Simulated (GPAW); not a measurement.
# Ge K-edge XANES of GeS (Pnma), part 2 of 4

How does the Ge K edge of GeS (Pnma) move when the bonds are compressed or stretched?

GPAW 26.7.0; X-ray absorption from dipole matrix elements to empty bands, plane-wave PAW PBE.

So far. Step 2 (Ground state of the crystal): The mesh shows a gap of 1.11 eV, so the hole is first treated in a charged cell, without the excited electron.

## 4. Spectrum with FCH, Ge atom 1

The holes are 5.6 Å apart. In GPAW the data set carries the hole's charge, so charge=0 means a charged cell and charge=-1 a neutral one. The excited electron is left out and a uniform background balances the charge. After the field has converged, empty bands are computed with the density fixed and the dipole matrix elements are summed.

The absorber has 2 S at 2.44 Å and 1 S at 2.45 Å (distorted pyramidal, site symmetry m).

The input, xas.py:

```python
import numpy as np
from ase import Atoms
from ase.parallel import parprint, paropen
from gpaw import GPAW, PW, FermiDirac, Mixer, MixerDif, setup_paths
from gpaw.test import gen
setup_paths.insert(0, '.')
gen('Ge', name='fch1s', xcname='PBE', corehole=(1, 0, 1), write_xml=True)
from gpaw.mpi import world
world.barrier()

atoms = Atoms('Ge8S8',
    cell=[[0, 3.646, 4.299],
     [0, -3.646, 4.299],
     [10.481, 0, 0]],
    scaled_positions=[[0.81115, 0.06115, 0.8779],
     [0.31115, 0.56115, 0.8779],
     [0.31115, 0.06115, 0.6221],
     [0.81115, 0.56115, 0.6221],
     [0.68885, 0.93885, 0.3779],
     [0.18885, 0.43885, 0.3779],
     [0.18885, 0.93885, 0.1221],
     [0.68885, 0.43885, 0.1221],
     [0.62385, 0.87385, 0.1505],
     [0.12385, 0.37385, 0.1505],
     [0.62385, 0.37385, 0.3495],
     [0.12385, 0.87385, 0.3495],
     [0.37615, 0.62615, 0.6505],
     [0.87615, 0.12615, 0.6505],
     [0.37615, 0.12615, 0.8495],
     [0.87615, 0.62615, 0.8495]],
    pbc=True)
atoms.calc = calc = GPAW(legacy_gpaw=True, mode=PW(430, force_complex_dtype=True), xc='PBE', setups={0: 'fch1s'},
    kpts={'size': (3, 3, 2), 'gamma': True}, occupations=FermiDirac(0.02),
    charge=0, mixer=Mixer(0.1, 5, 50), maxiter=150,
    convergence={'density': 0.0001, 'eigenstates': 1e-6}, txt='scf.txt')
energy = atoms.get_potential_energy() + calc.get_reference_energy()
ef = calc.get_fermi_level()
out = dict(energy=energy, fermi=ef, forces=atoms.get_forces().tolist())
parprint(f'all-electron energy {energy:.4f} eV, Fermi level {ef:.4f} eV')
ev = np.array([[calc.get_eigenvalues(k, s) for k in range(len(calc.get_ibz_k_points()))] for s in range(calc.get_number_of_spins())])
out['homo'], out['lumo'], out['counts'] = ev[ev < ef].max(), ev[ev > ef].min(), sorted(set((ev < ef).sum((0, 2)).tolist()))
out['filled'] = (ev[:, 0] < ef).sum(1).tolist()

from ase.units import Ha
from gpaw.xas import dipole_matrix_elements
nb = int(calc.get_number_of_electrons() / 2) + 198
top, nb = nb, nb + 8 + nb // 12
nscf = calc.fixed_density(kpts={'size': (5, 5, 3), 'gamma': True}, nbands=nb,
    convergence={'bands': top, 'eigenstates': 5e-3}, maxiter=60, txt='nscf.txt')
cell = atoms.cell.array
ops = [cell.T @ U.T @ np.linalg.inv(cell.T) for U in nscf.wfs.kd.symmetry.op_scc]
filled = [40]  # bands filled in the ground state, by spin
E = np.arange(-6, 34, 0.1)
fwhm = np.interp(E, [4, 25], [1.96, 3.5])
Y, X, zero, highest = 0, 0, 1e9, 1e9
for spin in range(nscf.get_number_of_spins()):
    wfs = nscf.wfs
    mine = wfs.bd.get_slice()  # this rank's bands
    A = dipole_matrix_elements(wfs.setups[0])
    eps = np.zeros((wfs.kd.nibzkpts, nb))
    d = np.zeros((3, A.shape[1], wfs.kd.nibzkpts, nb), complex)
    for kpt in wfs.kpt_u:
        if kpt.s == spin and 0 in kpt.P_ani:
            eps[kpt.k, mine] = kpt.eps_n * Ha
            d[:, :, kpt.k, mine] = (kpt.weight * wfs.nspins / 2) ** 0.5 * np.inner(A, kpt.P_ani[0])
    world.sum(eps)
    world.sum(d)
    T = np.einsum('amkn,bmkn->abkn', d, d.conj()).real
    T = sum(np.einsum('ai,ijkn,bj->abkn', R, T, R) for R in ops) / len(ops)
    empty = np.ones_like(eps, bool) & (np.arange(nb) >= filled[spin])
    zero, highest = min(zero, eps[empty].min()), min(highest, eps[:, top - 1].min())
    lines = [(eps, T, empty)] if spin == 0 else lines + [(eps, T, empty)]
for eps, T, empty in lines:
    f = np.einsum('aakn->akn', T).reshape(3, -1)
    x = eps.ravel() - zero
    w = np.interp(x, E, fwhm) / 2.35482
    g = np.exp(-0.5 * ((E[:, None] - x) / w) ** 2) / (w * (2 * np.pi) ** 0.5)
    Y = Y + (f * empty.ravel()) @ g.T
    X = X + (f * ~empty.ravel()) @ g.T
out.update(E=E.round(2).tolist(), xas=Y.tolist(), xes=X.tolist(), zero=zero, valid=highest - zero, nk=len(eps), nb=nb)
for i in range(0, len(E), 10):
    parprint(f'{E[i]:7.2f}', *(f'{v:10.3e}' for v in Y[:, i]))
import json
with paropen('out.json', 'w') as f:
    json.dump(out, f)
```

On the command line:

```
> OMP_NUM_THREADS=1 mpirun -n 4 gpaw python xas.py
```

Numbers of over 12 decimals in the logs are rounded to 6 here.

Log:

```text
Input parameters:
  convergence: {density: 0.0001,
                eigenstates: 1e-06}
  kpts: {gamma: True,
         size: (3, 3, 2)}
  maxiter: 150
  mixer: {backend: pulay,
          beta: 0.1,
          method: separate,
          nmaxold: 5,
          weight: 50}
  mode: {ecut: 430.0,
         force_complex_dtype: True,
         name: pw}
  occupations: {fixmagmom: False,
                name: fermi-dirac,
                width: 0.02}
  setups: {0: fch1s}
  xc: PBE

Initialize ...

[... PAW data sets ...]

Reference energy: -532495.047808  # eV

Spin-paired calculation

[... convergence settings ...]
Symmetries present (total): 1
  [... symmetry matrices ...]

18 k-points: 3 x 3 x 2 Monkhorst-Pack grid + [0.000000,0.000000,1/4]
10 k-points in the irreducible part of the Brillouin zone
       k-points in crystal coordinates                weights
   0:     0.00000000    0.00000000    0.00000000          1/18
   1:     0.00000000    0.00000000    0.50000000          1/18
   2:     0.00000000    0.33333333    0.00000000          2/18
   3:     0.00000000    0.33333333    0.50000000          2/18
   4:     0.33333333   -0.33333333    0.00000000          2/18
   5:     0.33333333   -0.33333333    0.50000000          2/18
   6:     0.33333333    0.00000000    0.00000000          2/18
   7:     0.33333333    0.00000000    0.50000000          2/18
   8:     0.33333333    0.33333333    0.00000000          2/18
   9:     0.33333333    0.33333333    0.50000000          2/18

Wave functions: Plane wave expansion
  Cutoff energy: 430.000 eV
  Number of coefficients (min, max): 6622, 6708
  Pulay-stress correction: 0.000000 eV/Ang^3 (de/decut=0.000000)
  Using FFTW library
  Wavefunction extrapolation:
    Improved wavefunction reuse through dual PAW basis

Occupation numbers: Fermi-Dirac:
  width: 0.0200  # eV

Eigensolver
   Davidson(niter=2)

Densities:
  Coarse grid: 27*27*54 grid
  Fine grid: 54*54*108 grid
  Total Charge: 1.000000

Density mixing:
  Method: separate
  Backend: pulay
  Linear mixing parameter: 0.1
  old densities: 5
  Width of damping distribution: 1.1
  Damping of long wavelength oscillations: 50

[... Hamiltonian set-up ...]
Number of atoms: 16
Number of atomic orbitals: 64
Number of bands in calculation: 52
Number of valence electrons: 80
Bands to converge: occupied

... initialized

Initializing position-dependent things.

Density initialized from atomic densities
Creating initial wave functions:
  52 bands from LCAO basis set

               Ge     Ge    S
         S              S
         Ge    S              Ge

       Ge             S     Ge
             S              S
         S     Ge     Ge

Atomic positions and initial magnetic moments

Positions:
   0 Ge     9.201270    2.734500    3.750018    ( 0.0000,  0.0000,  0.0000)
   1 Ge     9.201270   -0.911500    3.750018    ( 0.0000,  0.0000,  0.0000)
   2 Ge     6.520230    0.911500    1.600518    ( 0.0000,  0.0000,  0.0000)
   3 Ge     6.520230    0.911500    5.899518    ( 0.0000,  0.0000,  0.0000)
   4 Ge     3.960770   -0.911500    6.997482    ( 0.0000,  0.0000,  0.0000)
   5 Ge     3.960770   -0.911500    2.698482    ( 0.0000,  0.0000,  0.0000)
   6 Ge     1.279730   -2.734500    4.847982    ( 0.0000,  0.0000,  0.0000)
[...]
13 S      6.817890    2.734500    4.308888    ( 0.0000,  0.0000,  0.0000)
  14 S      8.903609    0.911500    2.159388    ( 0.0000,  0.0000,  0.0000)
  15 S      8.903609    0.911500    6.458388    ( 0.0000,  0.0000,  0.0000)

Unit cell:
           periodic     x           y           z      points  spacing
  1. axis:    yes    0.000000    3.646000    4.299000    27     0.2060
  2. axis:    yes    0.000000   -3.646000    4.299000    27     0.2060
  3. axis:    yes   10.481000    0.000000    0.000000    54     0.1941

  Lengths:   5.636907   5.636907  10.481000
  Angles:   90.000000  90.000000  80.602835

Effective grid spacing dv^(1/3) = 0.2028

iter:   1   -98.098076
iter:   2   -88.840460   -0.83  -0.78
iter:   3   -88.342754   -2.18  -1.05
iter:   4   -87.849275   -1.58  -1.11
iter:   5   -87.665434   -2.69  -1.39
iter:   6   -87.828181   -1.93  -1.47
iter:   7   -87.636319   -2.70  -1.63
iter:   8   -87.611452   -2.85  -2.03
iter:   9   -87.610174c  -3.74  -2.33
iter:  10   -87.607816c  -4.15  -2.50
iter:  11   -87.607156c  -5.05  -2.68
iter:  12   -87.607070c  -5.08  -2.88
iter:  13   -87.607016c  -5.75  -3.27
iter:  14   -87.607005c  -6.59c -3.42
iter:  15   -87.607008c  -6.54c -3.53
iter:  16   -87.607014c  -7.18c -3.67
iter:  17   -87.607016c  -6.72c -3.85
iter:  18   -87.607014c  -7.75c -4.23c

Converged after 18 iterations.

Dipole moment: (0.725281, 0.909776, -0.457478) |e|*Ang

Energy contributions relative to reference atoms: (reference = -532495.047808)

Kinetic:        +75.783539
Potential:      -94.760487
External:        +0.000000
XC:             -69.027059
Entropy (-ST):   -0.000000
Local:           +0.396992
SIC:             +0.000000
--------------------------
Free energy:    -87.607014
Extrapolated:   -87.607014

Showing only first 2 kpts
 Kpt  Band  Eigenvalues  Occupancy
  0    38      5.01226    2.00000
  0    39      5.82216    2.00000
  0    40      6.58828    0.00000
  0    41      7.66944    0.00000

  1    38      5.28527    2.00000
  1    39      5.62287    2.00000
  1    40      7.32078    0.00000
[...]
Fermi level: 6.18099

Gap: 0.739 eV
Transition (v -> c):
  (s=0, k=0, n=39, [0.00, 0.00, 0.00]) -> (s=0, k=4, n=40, [0.33, -0.33, 0.00])
Direct/indirect transitions are different
Direct gap: 0.766 eV
Transition at: (s=0, k=0, n=39, [0.00, 0.00, 0.00])

Forces in eV/Ang:
  0 Ge   -0.74752    0.00000   -1.06718
  1 Ge    0.30743    0.00000    0.51559
  2 Ge   -0.55520    0.27497    0.21437
  3 Ge   -0.55520   -0.27497    0.21437
  4 Ge    0.02567   -0.00001   -0.06628
  5 Ge    0.10275    0.00001   -0.12249
  6 Ge    0.08778   -0.02333   -0.04092
[...]
13 S     0.85027   -0.00004   -0.28881
 14 S     0.44038    0.52888    0.26297
 15 S     0.44038   -0.52888    0.26291
Scalar-relativistic atomic PBE calculation for Ge (Germanium, Z=32)
Core hole in 1s state (1s occupation: 1.0)
600 radial gridpoints.
|------------------------------------------------|
|------------------------------------------------|
[... the atom generator's iteration count ...]

Energy contributions:
-------------------------
Kinetic:    +1713.746701
XC:           -69.814674
Potential:  -3332.586314
-------------------------
Total:      -1688.654287

state      eigenvalue         ekin         rmax
-----------------------------------------------
1s^1.0 :  -416.879687   525.010411        0.031
2s^2.0 :   -53.886163   104.340762        0.173
2p^6.0 :   -48.156408   102.902326        0.137
3s^2.0 :    -7.191031    24.157194        0.528
3p^6.0 :    -5.260856    22.047522        0.522
3d^10.0:    -1.872659    17.140986        0.476
4s^2.0 :    -0.845500     3.179365        1.614
4p^2.0 :    -0.491959     2.136350        1.903
-----------------------------------------------
(units: Bohr and Hartree)

Generating PAW setup
Kinetic energy of the core from tauc = 1720.269442437888
Cutoffs:
rc(s)=1.900
rc(p)=1.900
rc(d)=1.900
rc(vbar)=1.710
rc(comp)=1.900
rc(nct)=1.900

Kinetic energy of the core states: 1703.115271
Charge: 1.0
Core electrons: 27.0
Valence electrons: 4.0
Pseudo-core charge: 1.583974
Shape function alpha=2.770
Pseudo-electron charge 5.962173
state    eigenvalue         norm
--------------------------------
4s(2) :    -0.845500     1.164902
*s    :     0.154500
4p(2) :    -0.491959     1.024197
*p    :     0.508041
*d    :     0.000000
--------------------------------

Diagonalizing with gridspacing h=0.050

state   all-electron     PAW
-------------------------------
4s:      -0.845500    -0.845875
4p:      -0.491959    -0.492291
*d:                   -0.121656
*f:                   -0.021492
-------------------------------
all-electron energy -532582.6548 eV, Fermi level 6.1810 eV
[...]
31.00  8.980e-08  8.477e-08  9.409e-08
  32.00  8.331e-08  8.247e-08  8.811e-08
  33.00  7.946e-08  8.227e-08  8.339e-08
```

Run time: 7.6 min. Hardware: 4 MPI ranks of Arm Neoverse V1, shared host; peak memory 0.72 GiB.

The Ge K spectrum, Ge atom 1, full core hole (charged cell) (energy from the lowest empty level; intensity scaled to a mean of 1 over the first 20 eV; polarised curves are means over the symmetry-equivalent atoms):

```
E (eV)  isotropic  ε ∥ x  ε ∥ y  ε ∥ z
  -2.0       0.04   0.03   0.04   0.05
  -1.4       0.22   0.15   0.24   0.25
  -0.8       0.75   0.60   0.81   0.85
  -0.2       1.73   1.52   1.79   1.89
   0.4       2.75   2.59   2.72   2.93
   1.0       3.20   3.06   3.18   3.37
   1.6       2.96   2.76   3.12   3.01
   2.2       2.35   2.21   2.63   2.22
   2.8       1.72   1.78   1.91   1.49
   3.4       1.27   1.45   1.30   1.07
   4.0       0.98   1.17   0.91   0.86
   4.6       0.77   0.92   0.66   0.72
   5.2       0.59   0.68   0.51   0.59
   5.8       0.48   0.50   0.46   0.47
   6.4       0.44   0.45   0.47   0.41
   7.0       0.47   0.51   0.50   0.41
   7.6       0.53   0.59   0.53   0.46
   8.2       0.58   0.65   0.55   0.55
   8.8       0.61   0.64   0.57   0.63
   9.4       0.63   0.60   0.61   0.69
  10.0       0.65   0.56   0.66   0.72
  10.6       0.67   0.55   0.72   0.74
  11.2       0.70   0.58   0.77   0.76
  11.8       0.74   0.64   0.79   0.77
  12.4       0.76   0.71   0.81   0.77
  13.0       0.78   0.76   0.81   0.77
  13.6       0.79   0.78   0.81   0.78
  14.2       0.80   0.78   0.81   0.80
  14.8       0.80   0.77   0.81   0.82
  15.4       0.80   0.77   0.81   0.82
  16.0       0.79   0.77   0.80   0.78
  16.6       0.76   0.78   0.78   0.73
  17.2       0.74   0.78   0.75   0.69
  17.8       0.72   0.78   0.73   0.67
  18.4       0.72   0.78   0.72   0.67
  19.0       0.73   0.79   0.72   0.67
  19.6       0.73   0.78   0.73   0.68
  20.2       0.73   0.78   0.74   0.68
  20.8       0.74   0.76   0.75   0.70
  21.4       0.74   0.75   0.76   0.72
  22.0       0.74   0.73   0.75   0.74
  22.6       0.74   0.72   0.74   0.76
  23.2       0.73   0.72   0.72   0.75
  23.8       0.72   0.72   0.71   0.74
  24.4       0.72   0.72   0.69   0.74
  25.0       0.72   0.72   0.69   0.74
  25.6       0.72   0.71   0.68   0.76
  26.2       0.72   0.71   0.67   0.78
  26.8       0.72   0.71   0.66   0.80
  27.4       0.72   0.71   0.64   0.80
  28.0       0.71   0.71   0.63   0.79
  28.6       0.70   0.70   0.62   0.77
  29.2       0.68   0.69   0.61   0.74
  29.8       0.66   0.66   0.60   0.70
```

Main maxima below 29 eV (height): 1.0 eV (3.20) and 15.0 eV (0.80). A K edge sees empty p states on the absorber.

The energy difference (zero at 11139 eV) isn't read as a photon energy: for so heavy an absorber the terms left out (the hole's spin, the functional's error) amount to tens of eV or more.

## 5. Supercell without a hole, the energy reference

The cell changes for the next run, so it gets a reference energy of its own.

The cell differs from the one that the last finished run ended in (a 5.637 → 5.522 Å, b 5.637 → 5.522 Å, c 10.481 → 10.267 Å).

The input, scf.py:

```python
import numpy as np
from ase import Atoms
from ase.parallel import parprint, paropen
from gpaw import GPAW, PW, FermiDirac, Mixer, MixerDif, setup_paths
from gpaw.test import gen
setup_paths.insert(0, '.')
gen('Ge', name='nch1s', xcname='PBE', corehole=(1, 0, 0), write_xml=True)
from gpaw.mpi import world
world.barrier()

atoms = Atoms('Ge8S8',
    cell=[[0, 3.57157095, 4.21124068],
     [0, -3.57157095, 4.21124068],
     [10.26704201, 0, 0]],
    scaled_positions=[[0.81115, 0.06115, 0.8779],
     [0.31115, 0.56115, 0.8779],
     [0.31115, 0.06115, 0.6221],
     [0.81115, 0.56115, 0.6221],
     [0.68885, 0.93885, 0.3779],
     [0.18885, 0.43885, 0.3779],
     [0.18885, 0.93885, 0.1221],
     [0.68885, 0.43885, 0.1221],
     [0.62385, 0.87385, 0.1505],
     [0.12385, 0.37385, 0.1505],
     [0.62385, 0.37385, 0.3495],
     [0.12385, 0.87385, 0.3495],
     [0.37615, 0.62615, 0.6505],
     [0.87615, 0.12615, 0.6505],
     [0.37615, 0.12615, 0.8495],
     [0.87615, 0.62615, 0.8495]],
    pbc=True)
atoms.calc = calc = GPAW(legacy_gpaw=True, mode=PW(430, force_complex_dtype=True), xc='PBE', setups={0: 'nch1s'},
    kpts={'size': (3, 3, 2), 'gamma': True}, occupations=FermiDirac(0.02),
    charge=0, mixer=Mixer(0.1, 5, 50), maxiter=150,
    convergence={'density': 0.0001, 'eigenstates': 1e-6}, txt='scf.txt')
energy = atoms.get_potential_energy() + calc.get_reference_energy()
ef = calc.get_fermi_level()
out = dict(energy=energy, fermi=ef, forces=atoms.get_forces().tolist())
parprint(f'all-electron energy {energy:.4f} eV, Fermi level {ef:.4f} eV')
ev = np.array([[calc.get_eigenvalues(k, s) for k in range(len(calc.get_ibz_k_points()))] for s in range(calc.get_number_of_spins())])
out['homo'], out['lumo'], out['counts'] = ev[ev < ef].max(), ev[ev > ef].min(), sorted(set((ev < ef).sum((0, 2)).tolist()))
out['filled'] = (ev[:, 0] < ef).sum(1).tolist()
import json
with paropen('out.json', 'w') as f:
    json.dump(out, f)
```

On the command line:

```
> OMP_NUM_THREADS=1 mpirun -n 4 gpaw python scf.py
```

Log:

```text
Input parameters:
  convergence: {density: 0.0001,
                eigenstates: 1e-06}
  kpts: {gamma: True,
         size: (3, 3, 2)}
  maxiter: 150
  mixer: {backend: pulay,
          beta: 0.1,
          method: separate,
          nmaxold: 5,
          weight: 50}
  mode: {ecut: 430.0,
         force_complex_dtype: True,
         name: pw}
  occupations: {fixmagmom: False,
                name: fermi-dirac,
[...]
4s(2) :    -0.430924     1.107261
*s    :     0.569076
4p(2) :    -0.143178     1.010051
*p    :     0.856822
*d    :     0.000000
--------------------------------

Diagonalizing with gridspacing h=0.050

state   all-electron     PAW
-------------------------------
4s:      -0.430924    -0.431199
4p:      -0.143178    -0.143361
*d:                    0.031896
*f:                    0.067241
-------------------------------
all-electron energy -543714.3579 eV, Fermi level 7.1237 eV
[key lines of the parts left out:]
Converged after 16 iterations.
Dipole moment: (0.000000, -0.000000, 0.000000) |e|*Ang
Free energy:    -72.295068
Fermi level: 7.12367
```

It took 30 s on 4 MPI ranks; peak memory 0.24 GiB; 2 min of CPU time.

Reference energy: -543714.358 eV with the cores included.

## 6. Spectrum with FCH, Ge atom 1

Shorter bonds are expected to push antibonding states and scattering resonances up, and longer ones down; the cell is scaled to test that.

Changed against the first core-hole run: volume scale from 1 to 0.94.

xas.py, as its differences from that of step 4:

```diff
@@ -11,5 +11,5 @@
 atoms = Atoms('Ge8S8',
-    cell=[[0, 3.646, 4.299],
-     [0, -3.646, 4.299],
-     [10.481, 0, 0]],
+    cell=[[0, 3.57157095, 4.21124068],
+     [0, -3.57157095, 4.21124068],
+     [10.26704201, 0, 0]],
     scaled_positions=[[0.81115, 0.06115, 0.8779],
@@ -45,3 +45,3 @@
 from gpaw.xas import dipole_matrix_elements
-nb = int(calc.get_number_of_electrons() / 2) + 198
+nb = int(calc.get_number_of_electrons() / 2) + 186
 top, nb = nb, nb + 8 + nb // 12
```

On the command line:

```
> OMP_NUM_THREADS=1 mpirun -n 4 gpaw python xas.py
```

Log:

```text
Input parameters:
  convergence: {density: 0.0001,
                eigenstates: 1e-06}
  kpts: {gamma: True,
         size: (3, 3, 2)}
  maxiter: 150
  mixer: {backend: pulay,
          beta: 0.1,
          method: separate,
          nmaxold: 5,
          weight: 50}
  mode: {ecut: 430.0,
         force_complex_dtype: True,
         name: pw}
  occupations: {fixmagmom: False,
                name: fermi-dirac,
[...]
*p    :     0.508041
*d    :     0.000000
--------------------------------

Diagonalizing with gridspacing h=0.050

state   all-electron     PAW
-------------------------------
4s:      -0.845500    -0.845875
4p:      -0.491959    -0.492291
*d:                   -0.121656
*f:                   -0.021492
-------------------------------
all-electron energy -532582.8424 eV, Fermi level 6.9766 eV
[...]
32.00  8.819e-08  8.235e-08  9.377e-08
  33.00  7.706e-08  7.631e-08  8.420e-08
[key lines of the parts left out:]
Converged after 18 iterations.
Dipole moment: (0.672525, 0.885717, -0.430099) |e|*Ang
Free energy:    -87.794558
Fermi level: 6.97662
```

Elapsed: 6.7 min, on 4 MPI ranks; peak memory 0.67 GiB; 27 min of CPU time.

```
E (eV)  first run  this run
  -2.0       0.04      0.04
  -1.0       0.52      0.47
   0.0       2.10      1.91
   1.0       3.20      2.97
   2.0       2.57      2.52
   3.0       1.55      1.61
   4.0       0.98      1.04
   5.0       0.65      0.74
   6.0       0.46      0.56
   7.0       0.47      0.53
   8.0       0.57      0.58
   9.0       0.62      0.62
  10.0       0.65      0.64
  11.0       0.69      0.67
  12.0       0.75      0.72
  13.0       0.78      0.77
  14.0       0.80      0.79
  15.0       0.80      0.80
  16.0       0.79      0.81
  17.0       0.75      0.78
  18.0       0.72      0.74
  19.0       0.73      0.72
  20.0       0.73      0.73
  21.0       0.74      0.73
  22.0       0.74      0.74
  23.0       0.74      0.74
  24.0       0.72      0.73
  25.0       0.72      0.72
  26.0       0.72      0.72
  27.0       0.72      0.73
  28.0       0.71      0.73
  29.0       0.69      0.71
```

Against the first run the r.m.s. difference is 6 %. The highest intensity below 24 eV goes from 1.0 eV (3.20) to 1.2 eV (2.98).

The photon energy of the zero moves by +0.00 eV.

[end of part 2 of 4]

[Banner, clock and machine lines of the logs are left out without a mark of their own.]

[Logs are printed without paths, hosts, clocks, repeated set-up lines and the standing remarks that a program may print on its own settings, such as how far it seeks lower states.]

[Hosts, paths, dates, database ids (printed as entryN), source tags and the programs' standing remarks are cut or masked in the printed files.]

[Lists of maxima count a maximum above −3 eV only where it reaches 4 % of the highest in the window and stands out from its surroundings by 2 % of it (1.5 % where it reaches 55 %); shoulders and weaker maxima are passed over, and of the rest the first, up to two pre-edge ones and the few strongest are named.]
